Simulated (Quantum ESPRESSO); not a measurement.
# BaS (Fm-3m): functionals and potentials for phonons, part 3 of 4

How much do the vibrations of BaS (Fm-3m) move from one level of theory to another?

Quantum ESPRESSO 7.5; DFT LDA, scalar-relativistic, plane waves, PseudoDojo norm-conserving pseudopotentials.

So far, mean static dielectric tensor (ions relaxed, fixed cell): step 6 (zone-centre analysis) 14.5.

## Step 9: Self-consistent run for the response, PBE, PseudoDojo NC

Level of this step: DFT PBE, scalar-relativistic, plane waves, PseudoDojo norm-conserving pseudopotentials (Quantum ESPRESSO).

The input, scf.in:

```
&control
   calculation = 'scf'
   prefix = 'x'
   outdir = './tmp'
   pseudo_dir = './pseudo'
   tprnfor = .true.
   tstress = .true.
/
&system
   ibrav = 0
   nat = 2
   ntyp = 2
   ecutwfc = 57.0
   occupations = 'fixed'
   nbnd = 10
/
&electrons
   conv_thr = 1.0d-12
   mixing_beta = 0.7
   electron_maxstep = 100
/
ATOMIC_SPECIES
 Ba    137.3270  Ba.upf
 S      32.0600  S.upf
CELL_PARAMETERS angstrom
     0.000000000    3.220982345    3.220982345
     3.220982345    0.000000000    3.220982345
     3.220982345    3.220982345    0.000000000
ATOMIC_POSITIONS crystal
 Ba     0.000000000   0.000000000   0.000000000
 S      0.500000000   0.500000000   0.500000000
K_POINTS automatic
 6 6 6 0 0 0
```

The run is started by

```sh
$ OMP_NUM_THREADS=1 mpirun -n 4 pw.x -nk 4 -in scf.in > scf.out
```

Output:

```text
[banners, grids, parts of the stress and lines that vanish by symmetry left out]
[banner, memory and clock lines left out]
Program PWSCF v.7.5

[...]
kinetic-energy cutoff     =      57.0000  Ry
     charge density cutoff     =     228.0000  Ry
     scf convergence threshold =      1.0E-12
[...]
Exchange-correlation= PBE
                           (   1   4   3   4   0   0   0)
[...]
48 Sym. Ops., with inversion, found
[...]
number of k points=    16
[...]
c_bands:  1 eigenvalues not converged
[...]
End of self-consistent calculation
[...]
highest occupied, lowest unoccupied level (ev):     5.6537    7.8389
!    total energy              =     -78.49694979 Ry
[...]
convergence has been achieved in  12 iterations
[...]
atom    1 type  1   force =     0.00000000    0.00000000   -0.00000000
     atom    2 type  2   force =    -0.00000000   -0.00000000    0.00000000
     Total force =     0.000000     Total SCF correction =     0.000000
[...]
total   stress  (Ry/bohr**3)                   (kbar)     P=       -0.02
[...]
XML data file, charge density, pseudopotentials, collected wavefunctions
```

Elapsed: 6.1 s, on 4 MPI ranks of Intel Xeon at 2.70GHz, shared host.

Read from the output:

```yaml
pressure: -0.002 GPa
```

## Step 10: Linear response at Γ, PBE, PseudoDojo NC

It starts from a fresh copy of the ground state of step 9.

The input, ph.in:

```
phonons
&inputph
   prefix = 'x'
   outdir = './tmp'
   fildyn = 'g.dyn'
   tr2_ph = 1.0d-18
   epsil = .true.
/
0.000000000000 0.000000000000 0.000000000000
```

The run is started by

```sh
$ OMP_NUM_THREADS=1 mpirun -n 4 ph.x -nk 4 -in ph.in > ph.out
```

Output:

```text
[banners, grids, parts of the stress and lines that vanish by symmetry left out]
[banner, memory and clock lines left out]
Program PHONON v.7.5

[...]
Exchange-correlation= PBE
                           (   1   4   3   4   0   0   0)
[...]
kinetic-energy cut-off    =      57.0000  Ry
     charge density cut-off    =     228.0000  Ry
     convergence threshold     =      1.0E-18
[...]
Exchange-correlation= PBE
                           (   1   4   3   4   0   0   0)
[...]
q = (   0.0000000   0.0000000   0.0000000 )
     49 Sym.Ops. (with q -> -q+G )
     G cutoff =  427.9367  (  26229 G-vectors)     FFT grid: ( 45, 45, 45)
     number of k points=    16
[...]
Mode symmetry, O_h (m-3m)  point group:
[...]
Dielectric constant
[...]
End of electric fields calculation
          Dielectric constant in cartesian axis
          (       4.816599112       0.000000000       0.000000000 )
[...]
Ey  (       -0.00000        2.60712       -0.00000 )
      Ez  (       -0.00000       -0.00000        2.60712 )
           atom    2  S     Mean Z*:       -2.61538
      Ex  (       -2.61538        0.00000        0.00000 )
      Ey  (        0.00000       -2.61538       -0.00000 )
      Ez  (        0.00000        0.00000       -2.61538 )
          Effective charges Sum: Mean:       -0.00826
[...]
Effective charges (d Force / dE) in cartesian axis with asr applied:
           atom    1  Ba    Mean Z*:        2.61125
[...]
atom    2  S     Mean Z*:       -2.61125
[...]
q = (    0.000000000   0.000000000   0.000000000 )
[...]
freq (    1) =      -0.033794 [THz] =      -1.127232 [cm-1]
     freq (    2) =      -0.033794 [THz] =      -1.127232 [cm-1]
     freq (    3) =      -0.033794 [THz] =      -1.127232 [cm-1]
     freq (    4) =       4.083337 [THz] =     136.205462 [cm-1]
     freq (    5) =       4.083337 [THz] =     136.205462 [cm-1]
     freq (    6) =       4.083337 [THz] =     136.205462 [cm-1]
[...]
Mode symmetry, O_h (m-3m)  point group:
     freq (   1-   3) =         -1.1  [cm-1]   --> T_1u G_15  G_4- I
     freq (   4-   6) =        136.2  [cm-1]   --> T_1u G_15  G_4- I
```

It took 73 s on 4 MPI ranks.

This step gave:

```yaml
miss_of_the_charge_sum_rule: 0.008260 e
largest_acoustic_frequency_at_the_zone_centre_before_the_sum_rule: -1.13 cm⁻¹
highest_optical_zone_centre_mode_no_lo_to_term: 136.2 cm⁻¹
lowest_optical_zone_centre_mode: 136.2 cm⁻¹
mean_high_frequency_dielectric_constant: 4.817
largest_born_charge_in_size_third_of_the_trace: 2.615 e
```

Born charge (rows field, columns displacement), before the sum rule (e), principal values of the symmetric part by kind of site:

```
atom  atoms with these values    low  middle   high   mean
 Ba1                        1   2.61    2.61   2.61   2.61
  S2                        1  -2.62   -2.62  -2.62  -2.62
```

In full for Ba1:

```
2.61 0.00 0.00
0.00 2.61 0.00
0.00 0.00 2.61
```

The acoustic modes at Γ come out as far as 1.1 cm⁻¹ from zero, where they should vanish, a small numerical error; the Born charges miss their sum rule by 0.0083 e, which is good.

## Step 11: Zone-centre analysis, PBE, PseudoDojo NC

The input, dynmat.in:

```
&input
   fildyn = 'g.dyn'
   asr = 'simple'
   fileig = 'dynmat.eig'
   lperm = .true.
/
```

The run is started by

```sh
$ dynmat.x -in dynmat.in > dynmat.out
```

Output:

```text
[banners, grids, parts of the stress and lines that vanish by symmetry left out]
[banner, memory and clock lines left out]
Program DYNMAT v.7.5

     Reading Dynamical Matrix from file g.dyn
     ...Force constants read
     ...epsilon and Z* read
     A direction for q was not specified:TO-LO splitting will be absent

     Polarizability (A^3 units)
     multiply by 0.440102 for Clausius-Mossotti correction
        20.298395    0.000000    0.000000
         0.000000   20.298395    0.000000
[...]
IR activities are in (D/A)^2/amu units

# mode   [cm-1]    [THz]      IR
    1     -0.00   -0.0000    0.0000
    2     -0.00   -0.0000    0.0000
    3      0.00    0.0000    0.0000
    4    136.22    4.0838    6.0524
    5    136.22    4.0838    6.0524
    6    136.22    4.0838    6.0524

Electronic dielectric permittivity tensor (relative, adimensional)
[...]
... with zone-center polar mode contributions
[...]
-0.000000   15.225255    0.000000
        -0.000000    0.000000   15.225255
```

Elapsed: 0.67 s, on 1 thread.

Numbers from this step:

```yaml
mean_static_dielectric_constant: 15.23
```

Unit eigenvectors of the mass-weighted matrix after the sum rule; no LO-TO term. Modes at Γ, with each element's share of the kinetic energy:

```
mode  frequency (cm⁻¹)  symmetry  Ba %  S %
   1               0.0  acoustic    81   19
   2               0.0  acoustic    81   19
   3               0.0  acoustic    81   19
   4             136.2       T1u    19   81
   5             136.2       T1u    19   81
   6             136.2       T1u    19   81
```

With PBE and PseudoDojo NC the highest optical mode lies at 136 cm⁻¹, -10.6 % from the first level, in a cell 7.7 % larger.

## Step 12: A frozen mode, PBE, PseudoDojo NC

The atoms are moved along one mode, by 0.015 Å at most in any Cartesian component, and the restoring forces give its frequency without the response code: a check of the response kernel of this functional.

The input, frozen.in:

```
&control
   calculation = 'scf'
   prefix = 'x'
   outdir = './tmp'
   pseudo_dir = './pseudo'
   tprnfor = .true.
/
&system
   ibrav = 0
   nat = 2
   ntyp = 2
   ecutwfc = 57.0
   occupations = 'fixed'
   nbnd = 10
/
&electrons
   conv_thr = 1.0d-11
   mixing_beta = 0.7
   electron_maxstep = 100
/
ATOMIC_SPECIES
 Ba    137.3270  Ba.upf
 S      32.0600  S.upf
CELL_PARAMETERS angstrom
     0.000000000    3.220982345    3.220982345
     3.220982345    0.000000000    3.220982345
     3.220982345    3.220982345    0.000000000
ATOMIC_POSITIONS crystal
 Ba     0.000280537  -0.000280537  -0.000806630
 S      0.498797980   0.501202020   0.503454945
K_POINTS automatic
 6 6 6 0 0 0
```

The run is started by

```sh
$ OMP_NUM_THREADS=1 mpirun -n 4 pw.x -nk 4 -in frozen.in > frozen.out
```

Output:

```text
[banners, grids, parts of the stress and lines that vanish by symmetry left out]
[banner, memory and clock lines left out]
Program PWSCF v.7.5

     Message from routine setup:
     using ibrav=0 with symmetry is DISCOURAGED, use correct ibrav instead

     G-vector sticks info

     bravais-lattice index     =            0
     lattice parameter (alat)  =       8.6080  a.u.
     unit-cell volume          =     451.0157 (a.u.)^3
     number of atoms/cell      =            2
     number of atomic types    =            2
     number of electrons       =        16.00
     number of Kohn-Sham states=           10
     kinetic-energy cutoff     =      57.0000  Ry
     charge density cutoff     =     228.0000  Ry
     scf convergence threshold =      1.0E-11
     mixing beta               =       0.7000
     number of iterations used =            8  plain     mixing
     Exchange-correlation= PBE
                           (   1   4   3   4   0   0   0)

     celldm(1)=   8.607999  celldm(2)=   0.000000  celldm(3)=   0.000000
     celldm(4)=   0.000000  celldm(5)=   0.000000  celldm(6)=   0.000000

     crystal axes: (cart. coord. in units of alat)
               a(1) = (   0.000000   0.707107   0.707107 )
               a(2) = (   0.707107   0.000000   0.707107 )
               a(3) = (   0.707107   0.707107   0.000000 )

     reciprocal axes: (cart. coord. in units 2 pi/alat)
               b(1) = ( -0.707107  0.707107  0.707107 )
               b(2) = (  0.707107 -0.707107  0.707107 )
               b(3) = (  0.707107  0.707107 -0.707107 )

     PseudoPot. # 1 for Ba read from file:
     ./pseudo/Ba.upf
     Pseudo is Norm-conserving + core correction, Zval = 10.0
     Using radial grid of 1958 points,  6 beta functions with:
                l(1) =   0
                l(2) =   0
                l(3) =   1
                l(4) =   1
                l(5) =   2
                l(6) =   2

     PseudoPot. # 2 for S  read from file:
     ./pseudo/S.upf
     Pseudo is Norm-conserving + core correction, Zval =  6.0
     Using radial grid of 1148 points,  6 beta functions with:
                l(1) =   0
                l(2) =   0
                l(3) =   1
                l(4) =   1
                l(5) =   2
                l(6) =   2

     atomic species   valence    mass     pseudopotential
     Ba               10.00   137.32700     Ba( 1.00)
     S                 6.00    32.06000     S ( 1.00)

      2 Sym. Ops. (no inversion) found

   Cartesian axes

     site n.     atom                  positions (alat units)
         1        Ba     tau(   1) = (  -0.0007687  -0.0003720   0.0000000  )
         2        S      tau(   2) = (   0.7103998   0.7086998   0.7071068  )

     number of k points=    68
                       cart. coord. in units 2pi/alat
        k(    1) = (   0.0000000   0.0000000   0.0000000), wk =   0.0092593
        k(    2) = (   0.1178511   0.1178511  -0.1178511), wk =   0.0370370
        k(    3) = (   0.2357023   0.2357023  -0.2357023), wk =   0.0370370
        [... further k-points left out ...]

     Dense  grid:    26229 G-vectors     FFT dimensions: (  45,  45,  45)

     Initial potential from superposition of free atoms

     starting charge      15.9834, renormalised to      16.0000
     Starting wfcs are    9 randomized atomic wfcs +    1 random wfcs

     per-process dynamical memory:    30.6 Mb

     Self-consistent Calculation

     iteration #  1     ecut=    57.00 Ry     beta= 0.70
     Davidson diagonalization with overlap
     ethr =  1.00E-02,  avg # of iterations =  7.2

     Threshold (ethr) on eigenvalues was too large:
     Diagonalizing with lowered threshold

     Davidson diagonalization with overlap
     ethr =  9.45E-04,  avg # of iterations =  1.8

     total energy              =     -78.44070715 Ry
     estimated scf accuracy    <       0.14317344 Ry

     iteration #  2     ecut=    57.00 Ry     beta= 0.70
     Davidson diagonalization with overlap
     ethr =  8.95E-04,  avg # of iterations =  3.5

     total energy              =     -78.47778877 Ry
     estimated scf accuracy    <       0.09242040 Ry

     iteration #  3     ecut=    57.00 Ry     beta= 0.70
     Davidson diagonalization with overlap
     ethr =  5.78E-04,  avg # of iterations =  2.1

     total energy              =     -78.49649644 Ry
     estimated scf accuracy    <       0.00085524 Ry

     iteration #  4     ecut=    57.00 Ry     beta= 0.70
     Davidson diagonalization with overlap
     c_bands:  1 eigenvalues not converged
     ethr =  5.35E-06,  avg # of iterations =  7.5

     total energy              =     -78.49677593 Ry
     estimated scf accuracy    <       0.00062813 Ry

     iteration #  5     ecut=    57.00 Ry     beta= 0.70
     Davidson diagonalization with overlap
     ethr =  3.93E-06,  avg # of iterations =  2.2

     total energy              =     -78.49691977 Ry
     estimated scf accuracy    <       0.00000233 Ry

     iteration #  6     ecut=    57.00 Ry     beta= 0.70
     Davidson diagonalization with overlap
     ethr =  1.45E-08,  avg # of iterations =  4.6

     total energy              =     -78.49692196 Ry
     estimated scf accuracy    <       0.00000249 Ry

     iteration #  7     ecut=    57.00 Ry     beta= 0.70
     Davidson diagonalization with overlap
     ethr =  1.45E-08,  avg # of iterations =  2.0

     total energy              =     -78.49692222 Ry
     estimated scf accuracy    <       0.00000016 Ry

     iteration #  8     ecut=    57.00 Ry     beta= 0.70
     Davidson diagonalization with overlap
     ethr =  1.03E-09,  avg # of iterations =  2.1

     total energy              =     -78.49692223 Ry
     estimated scf accuracy    <       0.00000003 Ry

     iteration #  9     ecut=    57.00 Ry     beta= 0.70
     Davidson diagonalization with overlap
     ethr =  2.07E-10,  avg # of iterations =  2.7

     total energy              =     -78.49692223 Ry
     estimated scf accuracy    <          8.2E-10 Ry

     iteration # 10     ecut=    57.00 Ry     beta= 0.70
     Davidson diagonalization with overlap
     ethr =  5.13E-12,  avg # of iterations =  4.1

     total energy              =     -78.49692224 Ry
     estimated scf accuracy    <          5.7E-10 Ry

     iteration # 11     ecut=    57.00 Ry     beta= 0.70
     Davidson diagonalization with overlap
     ethr =  3.53E-12,  avg # of iterations =  2.0

     total energy              =     -78.49692224 Ry
     estimated scf accuracy    <          1.1E-11 Ry

     iteration # 12     ecut=    57.00 Ry     beta= 0.70
     Davidson diagonalization with overlap
     ethr =  1.00E-13,  avg # of iterations =  3.7

     End of self-consistent calculation

          k = 0.0000 0.0000 0.0000 (  3287 PWs)   bands (ev):

   -20.4849  -5.5290  -5.5284  -5.5284  -4.6417   5.6529   5.6529   5.6530
     9.1543   9.5538

          k = 0.1179 0.1179-0.1179 (  3290 PWs)   bands (ev):

   -20.4752  -5.9205  -5.5375  -5.5374  -4.2281   5.0289   5.3369   5.3373
     9.5688   9.9443

     [... levels at further k-points left out ...]

     highest occupied, lowest unoccupied level (ev):     5.6530    7.8393

!    total energy              =     -78.49692224 Ry
     estimated scf accuracy    <          1.4E-12 Ry

     The total energy is the sum of the following terms:
     one-electron contribution =      -6.22283097 Ry
     hartree contribution      =       9.40579554 Ry
     xc contribution           =     -19.71776246 Ry
     ewald contribution        =     -61.96212435 Ry

     convergence has been achieved in  12 iterations

     Forces acting on atoms (cartesian axes, Ry/au):

     atom    1 type  1   force =     0.00127814    0.00061742    0.00000000
     atom    2 type  2   force =    -0.00127814   -0.00061742   -0.00000000

     Total force =     0.002007     Total SCF correction =     0.000000

     XML data file, charge density, pseudopotentials, collected wavefunctions
```

Elapsed: 16 s, on 4 MPI ranks; 64 s of CPU time.

Read from the output:

```yaml
gap_on_the_k_mesh: 2.186 eV
frequency_from_the_forces: 136.3 cm⁻¹
frequency_from_linear_response: 136.2 cm⁻¹
```

The forces give 136.3 cm⁻¹ against 136.2 cm⁻¹ from linear response after the sum rule.

## Step 13: The LO-TO splitting (0 0 1)

The input, dynmat.in:

```
&input
   fildyn = 'g.dyn'
   asr = 'simple'
   fileig = 'dynmat.eig'
   q(1) = 0.0
   q(2) = 0.0
   q(3) = 1.0
/
```

The run is started by

```sh
$ dynmat.x -in dynmat.in > dynmat.out
```

Output:

```text
[banner, memory and clock lines left out]
Program DYNMAT v.7.5

     Reading Dynamical Matrix from file g.dyn
     ...Force constants read
     ...epsilon and Z* read

     Polarizability (A^3 units)
     multiply by 0.440102 for Clausius-Mossotti correction
        20.298395    0.000000    0.000000
         0.000000   20.298395    0.000000
         0.000000    0.000000   20.298395

     IR activities are in (D/A)^2/amu units

# mode   [cm-1]    [THz]      IR
    1     -0.00   -0.0000    0.0000
    2      0.00    0.0000    0.0000
    3      0.00    0.0000    0.0000
    4    136.22    4.0838    6.0524
    5    136.22    4.0838    6.0524
    6    242.19    7.2607    6.0524
```

Wall time 0.67 s (1 thread).

This step gave:

| Item | Value |
| --- | --- |
| highest mode moved by the LO-TO term | 242.2 cm⁻¹ |

Zone-centre frequencies as printed; negative means imaginary. Modes:

```
mode  frequency (cm⁻¹)
   1                 0
   2                 0
   3                 0
   4             136.2
   5             136.2
   6             242.2
```

The field moves one mode, from 136 to 242 cm⁻¹; the others stay.

(Continued in part 4 of 4.)

[Host names and launcher messages were left out of these logs when they were recorded.]

[Logs are printed without paths, hosts, clocks, repeated set-up lines and the standing remarks that a program may print on its own settings, such as how far it seeks lower states.]

[Hosts, paths, dates, database ids (printed as entryN), source tags and the programs' standing remarks are cut or masked in the printed files.]
